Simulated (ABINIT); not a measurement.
# H (I4/mmm): G0W0 with ABINIT, start to end, part 3 of 3

How does a plane-wave GW calculation on H (I4/mmm) run from the first input to the gap?

ABINIT 10.8.3.22 (patched build); PBEsol and many-body steps on it, plane waves. Known limits of the many-body steps: not at the basis limit.

So far. Step 4 (Empty states on the mesh, 6×6×6 mesh, 28 bands): On this mesh the gap is 9.439 eV. Step 5 (Screening, 6×6×6 mesh, 24 bands, screening to 98 eV): Local fields lower ε∞ by 6 %.

## (6) Self-energy, 6×6×6 mesh, 24 bands, screening to 98 eV

The self-energy is evaluated for the states that the input lists, and the levels follow from it, in one-shot runs by the linearised quasiparticle equation.

This step: G0W0 on PBEsol, plane waves, norm-conserving pseudopotentials.

Contents of run.abi:

```
acell 3*1.0 Angstrom
rprim 
  -2.159025810000 2.159025810000 1.853359060000
  2.159025810000 -2.159025810000 1.853359060000
  2.159025810000 2.159025810000 -1.853359060000
ntypat 1
znucl 1
natom 2
typat 1 1
xred 
  0.899945560000 0.899945560000 0.000000000000
  0.100054440000 0.100054440000 0.000000000000
pp_dirpath "pseudos"
pseudos "H.upf"
ecut 32
ngkpt 6 6 6
nshiftk 1
shiftk 0 0 0
kptopt 1
chksymbreak 0
istwfk *1
occopt 1
irdwfk 1
optdriver 4
nband 24
gwcalctyp 0
ecutsigx 32
symsigma 1
nkptgw 3
kptgw 
  0.5000000000 0.5000000000 0.5000000000
  0.5000000000 0.0000000000 0.0000000000
  0.0000000000 0.0000000000 0.0000000000
bdgw 
  1 4
  1 3
  1 3
ecuteps 3.6
irdscr 1
ppmodel 1
indata_prefix "in"
outdata_prefix "out"
tmpdata_prefix "tmp"
```

Started as:

```console
> abinit run.abi > log
```

Numbers of over 12 decimals in the logs are rounded to 6 here.

The log of the run:

```text
.Version 10.8.3.22 of ABINIT. v10.8.2 released Aug 2026.

 Symmetries : space group I4/m m m (#139); Bravais tI (body-center tetrag.)
[... echo of the input left out ...]
== DATASET  1 ==================================================================
-   mpi_nproc: 1, omp_nthreads: -1 (-1 if OMP is not activated)

--- !DatasetInfo
iteration_state: {dtset: 1, }
dimensions: {natom: 2, nkpt: 30, mband: 24, nsppol: 1, nspinor: 1, nspden: 1, mpw: 2041, }
cutoff_energies: {ecut:  32.0, pawecutdg:  -1.0, }
electrons: {nelect:   2.00000000E+00, charge:   0.00000000E+00, occopt:   1.00000000E+00, tsmear:   1.00000000E-02, }

 SIGMA: Calculation of the GW corrections

 Based on a program developped by R.W. Godby, V. Olevano, G. Onida, and L. Reining.
 Incorporated in ABINIT by V. Olevano, G.-M. Rignanese, and M. Torrent.
.Using double precision arithmetic ; gwpc =  8

[... cell and pseudopotentials left out ...]
--------------------------------------------------------------------------------

 ==== K-mesh for the wavefunctions ====
 Number of points in the irreducible wedge :    30
[... list of points left out ...]
 Together with 16 symmetry operations and time-reversal symmetry
 yields   216 points in the full Brillouin Zone.

 ==== Q-mesh for screening function ====
 Number of points in the irreducible wedge :    30
[... list of points left out ...]
 Together with 16 symmetry operations and time-reversal symmetry
 yields   216 points in the full Brillouin Zone.

 vcoul_init : cutoff-mode = AUXILIARY_FUNCTION
 q-points for optical limit:   1
     1)      0.000010    0.000020    0.000030
 setmesh: FFT mesh size selected  =    30x   30x   30
          total number of points  =        27000

 Number of electrons calculated from density =    2.0000; Expected =    2.0000
 average of density, n =  0.008576
 r_s =    3.0307
 omega_plasma =    8.9332 [eV]

 === KS Band Gaps ===
  >>>> For spin  1
   Minimum direct gap =   9.6574 [eV], located at k-point      :   0.5000  0.0000  0.0000
   Fundamental gap    =   9.4395 [eV], Top of valence bands at :   0.5000  0.5000  0.5000
                                       Bottom of conduction at :   0.5000  0.0000  0.0000
 SIGMA fundamental parameters:
 PLASMON POLE MODEL  1
 number of plane-waves for SigmaX                 2041
 number of plane-waves for SigmaC and W             71
 number of plane-waves for wavefunctions          2041
 number of bands                                    24
 number of independent spin polarizations            1
 number of spinorial components                      1
 number of k-points in IBZ                          30
 number of q-points in IBZ                          30
 number of symmetry operations                      16
 number of k-points in BZ                          216
 number of q-points in BZ                          216
 number of frequencies for dSigma/dE                 9
 frequency step for dSigma/dE [eV]                0.25
 number of omega for Sigma on real axis              0
 max omega for Sigma on real axis  [eV]           0.00
 zcut for avoiding poles [eV]                     0.10

 EPSILON^-1 parameters (SCR file):
 dimension of the eps^-1 matrix on file             71
 dimension of the eps^-1 matrix used                71
 number of plane-waves for wavefunctions          2041
 number of bands                                    24
 number of q-points in IBZ                          30
 number of frequencies                               2
 number of real frequencies                          1
 number of imag frequencies                          1

 matrix elements of self-energy operator (all in [eV])

 Perturbative Calculation

--- !SelfEnergy_ee
iteration_state: {dtset: 1, }
kpoint     : [   0.500,    0.500,    0.500, ]
spin       : 1
KS_gap     :   13.103
QP_gap     :   20.341
Delta_QP_KS:    7.238
data: !SigmaeeData |
     Band     E0 <VxcDFT>   SigX SigC(E0)      Z dSigC/dE  Sig(E)    E-E0       E
        1  -8.902 -12.272 -18.152   1.029   0.869  -0.151 -16.485  -4.214 -13.115
        2   4.202  -7.157  -2.539  -1.309   0.914  -0.095  -4.133   3.024   7.226
        3   4.246  -4.634  -1.171  -1.315   0.929  -0.076  -2.637   1.997   6.242
        4   4.246  -4.634  -1.171  -1.315   0.929  -0.076  -2.637   1.997   6.242

--- !SelfEnergy_ee
iteration_state: {dtset: 1, }
kpoint     : [   0.500,    0.000,    0.000, ]
spin       : 1
KS_gap     :    9.657
QP_gap     :   16.012
Delta_QP_KS:    6.354
data: !SigmaeeData |
     Band     E0 <VxcDFT>   SigX SigC(E0)      Z dSigC/dE  Sig(E)    E-E0       E
        1  -9.120 -11.975 -17.920   1.035   0.869  -0.151 -16.241  -4.267 -13.386
        2   0.538  -5.133  -1.716  -1.167   0.928  -0.078  -3.045   2.088   2.625
        3   5.982  -3.999  -0.985  -1.372   0.920  -0.087  -2.489   1.510   7.492

--- !SelfEnergy_ee
iteration_state: {dtset: 1, }
kpoint     : [   0.000,    0.000,    0.000, ]
spin       : 1
KS_gap     :   12.967
QP_gap     :   19.227
Delta_QP_KS:    6.260
data: !SigmaeeData |
     Band     E0 <VxcDFT>   SigX SigC(E0)      Z dSigC/dE  Sig(E)    E-E0       E
        1 -10.036 -10.761 -16.943   1.045   0.868  -0.152 -15.222  -4.460 -14.496
        2   2.931  -5.892  -2.746  -1.191   0.921  -0.086  -4.092   1.800   4.731
        3   7.077  -9.223  -3.358  -1.578   0.890  -0.124  -5.408   3.815  10.891

== END DATASET(S) ==============================================================
================================================================================

 -outvars: echo values of variables after computation  --------
           etotal      0.0000000000E+00
            nband          24
             nkpt          30
          spgroup         139
 [... the other variables as echoed above ...]

 Calculation completed.
```

Elapsed: 4.6 s, on 1 MPI rank of Intel Xeon 6975P-C (Granite Rapids), shared host; peak memory 0.18 GiB.

Numbers from this step:

```
G0W0 gap on the points computed              : 15.74 eV
starting gap on the mesh                     : 9.439 eV
k of the valence top                         : 0.5, 0.5, 0.5
k of the conduction bottom                   : 0.5, 0, 0
Z at the valence top                         : 0.869
Z at the conduction bottom                   : 0.928
least direct G0W0 gap on the computed points : 16.01 eV
```

The gap on the mesh goes from 9.44 eV to 15.74 eV, a correction of +6.30 eV.

Limits: finite bands, cutoff and mesh. v1 is the top filled band, c1 the lowest empty one. The levels before and after the correction (eV, zero at the valence-band top of each column):

```csv
,conduction bottom,valence top
Kohn-Sham,9.44,0.00
G0W0,15.74,0.00
```

```csv
,level,energy (eV)
Kohn-Sham,(0.5 0.5 0.5) v1,0.000
Kohn-Sham,(0.5 0.5 0.5) c1,13.103
Kohn-Sham,(0.5 0.5 0.5) c2-c3,13.148
Kohn-Sham,(0.5 0 0) v1,-0.218
Kohn-Sham,(0.5 0 0) c1,9.439
Kohn-Sham,(0.5 0 0) c2,14.884
G0W0,(0.5 0.5 0.5) v1,0.000
G0W0,(0.5 0.5 0.5) c1,20.341
G0W0,(0.5 0.5 0.5) c2-c3,19.357
G0W0,(0.5 0 0) v1,-0.271
G0W0,(0.5 0 0) c1,15.740
G0W0,(0.5 0 0) c2,20.607
```

## (7) Where the time went

Times are wall times on 1 MPI rank of Intel Xeon 6975P-C (Granite Rapids), shared host, good to a factor of about two.

```csv
step,time,share,memory (GiB)
ground state,13 s,25 %,0.08
bands along the symmetry lines,6.5 s,13 %,0.07
empty states on the mesh,17 s,33 %,0.08
screening,9.3 s,19 %,0.17
self-energy,4.6 s,9 %,0.18
```

## (8) Outcome

| Property | Result |
| --- | --- |
| PBEsol gap | 9.44 eV, indirect |
| G0W0 gap on the mesh | 15.74 eV |
| GW settings | 6×6×6 mesh, 24 bands, screening to 98 eV, Godby-Needs plasmon pole |
| known limits | not at the basis limit |

G0W0 moves the gap on the mesh from 9.44 eV to 15.74 eV (+6.30 eV), with Z of 0.87 and 0.93 at the edges. Local fields lower the RPA ε∞ on this mesh from 1.37 to 1.29. Only 3 of the mesh's irreducible points were corrected, so a valley elsewhere could overtake. Bands and cutoff are finite, so the gap is not at the basis limit. The miss can reach some tenths of an eV and take either sign; the mesh is an error of its own. In the G0W0 run levels were corrected at 3 k points alone, so a gap called «on the mesh» is the least over those, and an edge elsewhere would be missed.

[Paths, hosts, dates, memory and timing lines, banners, echoed tables and standing remarks are left out of the program output.]

[Logs are printed without paths, hosts, clocks, repeated set-up lines and the standing remarks that a program may print on its own settings, such as how far it seeks lower states.]

[Runs of the session that timed out or met a known fault of the program may be left out.]

[Hosts, paths, dates, database ids (printed as entryN), source tags and the programs' standing remarks are cut or masked in the printed files.]

[G0W0 gaps are taken among the corrected bands and points alone; a level outside them can change the order at an edge.]

[Where the unnamed code stands beside ABINIT at settings called matched, ABINIT's density can come from a denser mesh and the files from another edition; pairs whose starting gaps differed by over 0.03 eV were left out, so agreement reads better than it is.]
